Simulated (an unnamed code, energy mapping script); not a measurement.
# NiI2: J from the energies of magnetic orders

Aim: the exchange couplings of NiI2 from the energies of a few collinear orders, and the ordering temperature that they give.

Calculated with the unnamed code; PBEsol; plane waves, collinear spin, no spin–orbit coupling.

Report form: the programs' logs are mostly left out.

The database entry behind the starting cell differs from later determinations by our own check (an axis about 0.9 % short against later determinations), so it need not match the best structure at ambient conditions.

In doubt: warnings of the run leave room for a lower electronic state (steps 4, 6, 8, 10), so energies may not be the lowest and differences between runs may mislead.

## 1. Starting point

Symmetry: R-3m, No. 166, trigonal system. The conventional cell has a = 3.892 Å, b = 3.892 Å, c = 19.634 Å, α = 90.00°, β = 90.00°, γ = 120.00°. Nearest to Ni lie 6 I at 2.78 Å. Nearest to I lie 3 Ni at 2.78 Å. Farther neighbours and most contacts between anions are not listed.

A plain semilocal functional is the cheapest rung. It tends to spread open shells too far.

## 2. Parallel start in cell A (6 atoms)

Each cell gets its own parallel run on the same mesh, so that most of the mesh error cancels in the differences.

input.yaml reads:

```yaml
crystal:
  lattice:
    - [-1.946, 3.370570872, 0.0]
    - [-5.838, -3.370570872, 0.0]
    - [1.946, 1.123523624, 6.544666667]
  atoms:
    - { symbol: Ni, position: [0.5, 0.5, 0.0], spin: 2.0 }
    - { symbol: Ni, position: [0.0, 0.0, 0.0], spin: 2.0 }
    - { symbol: I, position: [0.5, 0.75, 0.75] }
    - { symbol: I, position: [0.0, 0.25, 0.75] }
    - { symbol: I, position: [0.5, 0.25, 0.25] }
    - { symbol: I, position: [0.0, 0.75, 0.25] }
magnetization:
  spin_polarized: true
kpoints:
  mp_grid: { grid: [7, 4, 4] }
hamiltonian:
  xc: pbesol
scf:
  occupations: { method: fermi_dirac, width: 0.05 }
output:
  eigenvalues: true
```

Started as:

```console
$ dft run input.yaml --threads 4 --pin off --max-ram 8192MiB --backend cpu --events-out ev --progress --plain --runs-dir out
```

It took 25 s on 4 threads of Arm Neoverse V1, shared host; peak memory 0.97 GiB; 95 s of CPU time.

Spin moment in the sphere by atom:

| atom | spin moment in the sphere (μB) |
| --- | --- |
| Ni1 | 1.24 |
| Ni2 | 1.24 |
| I3 | 0.22 |
| I4 | 0.22 |
| I5 | 0.22 |
| I6 | 0.22 |

The run ends ferromagnetic.

## 3. Compensated +− start in cell A (6 atoms)

This order reverses 4 of the 6 neighbours at 3.89 Å, 4 of the 6 neighbours at 6.74 Å and 4 of the 6 neighbours at 6.92 Å, counted for an average magnetic atom.

input.yaml, as its differences from that of step 2:

```diff
@@ -7,3 +7,3 @@
     - { symbol: Ni, position: [0.5, 0.5, 0.0], spin: 2.0 }
-    - { symbol: Ni, position: [0.0, 0.0, 0.0], spin: 2.0 }
+    - { symbol: Ni, position: [0.0, 0.0, 0.0], spin: -2.0 }
     - { symbol: I, position: [0.5, 0.75, 0.75] }
```

The job ended after 27 s (4 threads; peak memory 0.98 GiB; 1.8 min of CPU time).

Spin moment in the sphere by atom:

| atom | spin moment in the sphere (μB) |
| --- | --- |
| Ni1 | 1.22 |
| Ni2 | -1.22 |
| I3 | -0.07 |
| I4 | 0.07 |
| I5 | -0.07 |
| I6 | 0.07 |

The run ends antiferromagnetic, 14.16 meV a magnetic atom above the parallel order of its cell (energies taken at zero occupation width, not the printed F).

## 4. Order 3: parallel, cell B of 9 atoms

The parallel order again, as the reference for this cell.

input.yaml reads:

```yaml
crystal:
  lattice:
    - [-5.838, -3.370570872, 0.0]
    - [-5.838, 3.370570872, 0.0]
    - [-1.946, -1.123523624, -6.544666667]
  atoms:
    - { symbol: Ni, position: [0.666666667, 0.666666667, 0.0], spin: 2.0 }
    - { symbol: Ni, position: [0.333333333, 0.333333333, 0.0], spin: 2.0 }
    - { symbol: Ni, position: [0.0, 0.0, 0.0], spin: 2.0 }
    - { symbol: I, position: [0.916666667, 0.666666667, 0.25] }
    - { symbol: I, position: [0.583333333, 0.333333333, 0.25] }
    - { symbol: I, position: [0.25, 0.0, 0.25] }
    - { symbol: I, position: [0.416666667, 0.666666667, 0.75] }
    - { symbol: I, position: [0.083333333, 0.333333333, 0.75] }
    - { symbol: I, position: [0.75, 0.0, 0.75] }
magnetization:
  spin_polarized: true
kpoints:
  mp_grid: { grid: [5, 5, 4] }
hamiltonian:
  xc: pbesol
scf:
  occupations: { method: fermi_dirac, width: 0.05 }
output:
  eigenvalues: true
```

Wall time 41 s (4 threads); peak memory 1.5 GiB; 2.7 min of CPU time.

The run ends ferromagnetic. For each magnetic atom its energy differs from the parallel run of the first cell by 0.18 meV, an error that one common reference would have brought in.

## 5. Run 4 (uncompensated ++−; cell B, 9 atoms)

This order reverses 4 of the 6 neighbours at 3.89 Å, 0 of the 6 neighbours at 6.74 Å and 2.67 of the 6 neighbours at 6.92 Å, counted for an average magnetic atom.

input.yaml, as its differences from that of step 4:

```diff
@@ -8,3 +8,3 @@
     - { symbol: Ni, position: [0.333333333, 0.333333333, 0.0], spin: 2.0 }
-    - { symbol: Ni, position: [0.0, 0.0, 0.0], spin: 2.0 }
+    - { symbol: Ni, position: [0.0, 0.0, 0.0], spin: -2.0 }
     - { symbol: I, position: [0.916666667, 0.666666667, 0.25] }
```

It took 44 s on 4 threads; peak memory 1.6 GiB.

The run ends ferrimagnetic, 26.21 meV a magnetic atom below the parallel order of its cell (energies taken at zero occupation width, not the printed F).

## 6. Order 5: parallel, cell C of 6 atoms

A new cell needs its own zero of energy.

input.yaml, the sections that differ from step 5:

```yaml
crystal:
  lattice:
    - [1.946, -3.370570872, 0.0]
    - [3.892, 0.0, 0.0]
    - [1.946, -1.123523624, 13.089333334]
  atoms:
    - { symbol: Ni, position: [0.0, 0.0, 0.0], spin: 2.0 }
    - { symbol: Ni, position: [0.5, 0.5, 0.5], spin: 2.0 }
    - { symbol: I, position: [0.875, 0.875, 0.375] }
    - { symbol: I, position: [0.375, 0.375, 0.875] }
    - { symbol: I, position: [0.625, 0.625, 0.125] }
    - { symbol: I, position: [0.125, 0.125, 0.625] }
kpoints:
  mp_grid: { grid: [8, 8, 8] }
# magnetization, hamiltonian, scf, output: as in step 5
```

Wall time 31 s (4 threads); peak memory 1.2 GiB.

The run ends ferromagnetic. For each magnetic atom its energy differs from the parallel run of the first cell by -0.06 meV, an error that one common reference would have brought in.

## 7. Order 6: compensated +−, cell C of 6 atoms

This order reverses 0 of the 6 neighbours at 3.89 Å, 0 of the 6 neighbours at 6.74 Å and 6 of the 6 neighbours at 6.92 Å, counted for an average magnetic atom.

input.yaml, as its differences from that of step 6:

```diff
@@ -7,3 +7,3 @@
     - { symbol: Ni, position: [0.0, 0.0, 0.0], spin: 2.0 }
-    - { symbol: Ni, position: [0.5, 0.5, 0.5], spin: 2.0 }
+    - { symbol: Ni, position: [0.5, 0.5, 0.5], spin: -2.0 }
     - { symbol: I, position: [0.875, 0.875, 0.375] }
```

Elapsed: 34 s, on 4 threads; peak memory 1.2 GiB; 2.2 min of CPU time.

The run ends antiferromagnetic, 40.27 meV a magnetic atom below the parallel order of its cell (energies taken at zero occupation width, not the printed F).

## 8. Run 7 (parallel; cell D, 6 atoms)

This run holds the same structure in another cell (b 3.892 → 6.741 Å, c 13.281 → 6.920 Å, α 81.6 → 99.3°, β 81.6 → 106.3°, γ 60.0 → 90.0°).

input.yaml, the sections that differ from step 7:

```yaml
crystal:
  lattice:
    - [-3.892, 0.0, 0.0]
    - [0.0, 6.741141744, 0.0]
    - [1.946, -1.123523624, -6.544666667]
  atoms:
    - { symbol: Ni, position: [0.0, 0.0, 0.0], spin: 2.0 }
    - { symbol: Ni, position: [0.5, 0.5, 0.0], spin: 2.0 }
    - { symbol: I, position: [0.625, 0.875, 0.25] }
    - { symbol: I, position: [0.125, 0.375, 0.25] }
    - { symbol: I, position: [0.875, 0.625, 0.75] }
    - { symbol: I, position: [0.375, 0.125, 0.75] }
kpoints:
  mp_grid: { grid: [7, 4, 7] }
# magnetization, hamiltonian, scf, output: as in step 7
```

Wall time 39 s (4 threads); peak memory 1.2 GiB.

The run ends ferromagnetic. For each magnetic atom its energy differs from the parallel run of the first cell by 0.25 meV, an error that one common reference would have brought in.

## 9. Order 8: compensated +−, cell D of 6 atoms

This order reverses 4 of the 6 neighbours at 3.89 Å, 4 of the 6 neighbours at 6.74 Å and 2 of the 6 neighbours at 6.92 Å, counted for an average magnetic atom.

input.yaml, as its differences from that of step 8:

```diff
@@ -7,3 +7,3 @@
     - { symbol: Ni, position: [0.0, 0.0, 0.0], spin: 2.0 }
-    - { symbol: Ni, position: [0.5, 0.5, 0.0], spin: 2.0 }
+    - { symbol: Ni, position: [0.5, 0.5, 0.0], spin: -2.0 }
     - { symbol: I, position: [0.625, 0.875, 0.25] }
```

The job ended after 40 s (4 threads; peak memory 1.2 GiB; 2.6 min of CPU time).

The run ends antiferromagnetic, 14.56 meV a magnetic atom below the parallel order of its cell (energies taken at zero occupation width, not the printed F).

## 10. Order 9: parallel, cell E of 9 atoms

input.yaml reads:

```yaml
crystal:
  lattice:
    - [1.946, -3.370570872, 0.0]
    - [-3.892, 0.0, 0.0]
    - [0.0, 0.0, -19.634000001]
  atoms:
    - { symbol: Ni, position: [0.666666667, 0.333333333, 0.666666667], spin: 2.0 }
    - { symbol: Ni, position: [0.333333333, 0.666666667, 0.333333333], spin: 2.0 }
    - { symbol: Ni, position: [0.0, 0.0, 0.0], spin: 2.0 }
    - { symbol: I, position: [0.666666667, 0.333333333, 0.416666667] }
    - { symbol: I, position: [0.333333333, 0.666666667, 0.083333333] }
    - { symbol: I, position: [0.0, 0.0, 0.75] }
    - { symbol: I, position: [0.666666667, 0.333333333, 0.916666667] }
    - { symbol: I, position: [0.333333333, 0.666666667, 0.583333333] }
    - { symbol: I, position: [0.0, 0.0, 0.25] }
magnetization:
  spin_polarized: true
kpoints:
  mp_grid: { grid: [8, 8, 2] }
hamiltonian:
  xc: pbesol
scf:
  occupations: { method: fermi_dirac, width: 0.05 }
output:
  eigenvalues: true
```

Wall time 24 s (4 threads); peak memory 1.3 GiB.

The run ends ferromagnetic. For each magnetic atom its energy differs from the parallel run of the first cell by -0.02 meV, an error that one common reference would have brought in.

## 11. Run 10 (uncompensated ++−; cell E, 9 atoms)

This order reverses 0 of the 6 neighbours at 3.89 Å, 0 of the 6 neighbours at 6.74 Å and 4 of the 6 neighbours at 6.92 Å, counted for an average magnetic atom.

input.yaml, as its differences from that of step 10:

```diff
@@ -8,3 +8,3 @@
     - { symbol: Ni, position: [0.333333333, 0.666666667, 0.333333333], spin: 2.0 }
-    - { symbol: Ni, position: [0.0, 0.0, 0.0], spin: 2.0 }
+    - { symbol: Ni, position: [0.0, 0.0, 0.0], spin: -2.0 }
     - { symbol: I, position: [0.666666667, 0.333333333, 0.416666667] }
```

It took 29 s on 4 threads; peak memory 1.3 GiB; 1.9 min of CPU time.

The run ends ferrimagnetic, 27.77 meV a magnetic atom below the parallel order of its cell (energies taken at zero occupation width, not the printed F).

## 12. From energies to couplings

Each energy difference is a sum of couplings weighted by the pairs that the order reverses. A few near shells are fitted to the differences by least squares. Energies are those extrapolated to zero occupation width, not the free energies F.

Energies from the parallel order of the same cell:

| order | atoms | energy (meV a magnetic atom) | moments (μB) | moments kept as typed | opposed neighbours at 3.89, 6.74, 6.92 Å |
| --- | --- | --- | --- | --- | --- |
| parallel in cell A | 6 | 0.00 | 1.24 | yes | 0, 0, 0 |
| compensated +− in cell A | 6 | 14.16 | 1.22 | yes | 4, 4, 4 |
| parallel in cell B | 9 | 0.00 | 1.24 | yes | 0, 0, 0 |
| uncompensated ++− in cell B | 9 | -26.21 | 1.17 to 1.22 | yes | 4, 0, 2.67 |
| parallel in cell C | 6 | 0.00 | 1.24 | yes | 0, 0, 0 |
| compensated +− in cell C | 6 | -40.27 | 1.21 | yes | 0, 0, 6 |
| parallel in cell D | 6 | 0.00 | 1.24 | yes | 0, 0, 0 |
| compensated +− in cell D | 6 | -14.56 | 1.20 | yes | 4, 4, 2 |
| parallel in cell E | 9 | 0.00 | 1.24 | yes | 0, 0, 0 |
| uncompensated ++− in cell E | 9 | -27.77 | 1.21 to 1.22 | yes | 0, 0, 4 |

The Heisenberg fit (each pair counts twice, positive J is ferromagnetic):

| pair | distance (Å) | neighbours | J (meV) |
| --- | --- | --- | --- |
| Ni–Ni | 3.89 | 6 | -1.02 |
| Ni–Ni | 6.74 | 6 | 3.53 |
| Ni–Ni | 6.92 | 6 | -0.748 |
| Ni–Ni | 7.94 | 6 | -2.64 |

These orders cannot tell some unfitted shells from fitted ones: the value at 3.89 Å holds J(3.89) + J(7.78), the value at 6.74 Å holds J(6.74) − J(7.78) and the value at 6.92 Å holds J(6.92) + 2 J(8.84); other unfitted shells add to the values wholly or in part. No temperature is drawn.

The script's first fit left out a shell that the energies need; these couplings were computed anew from the same energies.

Limits of this fit: some orders are gapless and others have a gap.

## 13. Against another level

The first set of orders, under PBE+U (6 eV), took 22 min of CPU time summed over its finished orders (seed run apart), these 22 min.

| quantity | this set | first set |
| --- | --- | --- |
| J at 3.89 Å, meV | -1.02 | 0.0778 |
| J at 6.74 Å, meV | 3.53 | 1.09 |
| J at 6.92 Å, meV | -0.748 | -0.273 |
| J at 7.94 Å, meV | -2.64 | -0.759 |

The coupling that led in the first set goes from 1.09 to 3.53 meV.

## 14. Results

```yaml
lowest_order_tried: compensated +− in cell C
largest_fitted_value_a_combination_of_shells_ni_ni_at_6p74_a: 3.53 meV
```

**Reading.** Of the orders tried, NiI2 prefers the order “compensated +− in cell C” under PBEsol, with 0 of 6 neighbours at 3.89 Å, 0 of 6 neighbours at 6.74 Å and 6 of 6 neighbours at 6.92 Å opposed. The coupling at 6.74 Å is 3.3 times that of the first set, at 0.99 times the CPU time. The largest fitted value is 3.5 meV, at 6.74 Å. It is a combination of shells that these orders cannot split, so neither its size nor its sign can be laid on that pair alone. The orders also reverse pairs at 7.78 and 8.84 Å, which are not fitted, so the fitted values hold their part too. The 5 differences hold only 4 independent equations for a pair model, so the fit of 4 couplings has none to spare and its small miss tests the pair form alone. In the fitted orders moments change by up to 5.8 % against the parallel run of the same cell, so the mapping is rough. With a near shell that the orders cannot separate, no temperature is given. The fit is in doubt: some orders are gapless and others have a gap. The couplings are then rough, the small ones most of all.

[Logs and program files are shortened in this print: banners, set-up blocks, solver, clock and traceback lines can be left out without a mark of their own.]

[Logs are printed without paths, hosts, clocks, repeated set-up lines and the standing remarks that a program may print on its own settings, such as how far it seeks lower states.]

[Hosts, paths, dates, database ids (printed as entryN), source tags and the programs' standing remarks are cut or masked in the printed files.]

[Where a cell is said to come from a database of computed structures, the database is the Materials Project.]
